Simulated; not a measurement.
```xyz
3
Lattice="3.185 0.000 0.000 1.592 2.758 0.000 0.000 0.000 18.180" Properties=species:S:1:pos:R:3 subject="MoS2 sheet: optical absorption" method="DFT, PBE, plane-wave PAW, default files, scalar-relativistic, independent-particle optical response without local fields (and 2 further levels or steps)" program="unnamed code" settings_of_one_run="response mesh 24×24×1, line width 0.1 eV, carrier damping 0.03 eV, cutoff 420 eV, Fermi-Dirac occupations, smearing width 0.1 eV, geometry relaxed" cost="3 runs, 43 s in all on 4 threads of Intel Xeon Platinum 8175M at 2.50GHz (Skylake/Cascade Lake), shared host (the runs of this entry)" notes="Values taken over the cell’s volume include its vacuum. The program’s warnings: optics band completion and optics on partly filled bands. The Fermi-Dirac width of 0.1 eV acts as an electron temperature of 1200 K in the carriers’ term. The carriers’ damping of 0.03 eV is typed, not computed; it shapes the response at the lowest energies. The run has no spin polarisation; magnetic order or correlation, untested here, could change the spectrum." gap_on_the_path="0 eV" strongest_absorbance_peak="4.50 eV" peak_absorbance="21.2 %"
Mo    1.592    0.919    9.090
S     0.000    0.000    7.500
S     3.185    1.839   10.680
```

[Logs are printed without paths, hosts, clocks, repeated set-up lines and the standing remarks that a program may print on its own settings, such as how far it seeks lower states.]

[Hosts, paths, dates, database ids (printed as entryN), source tags and the programs' standing remarks are cut or masked in the printed files.]
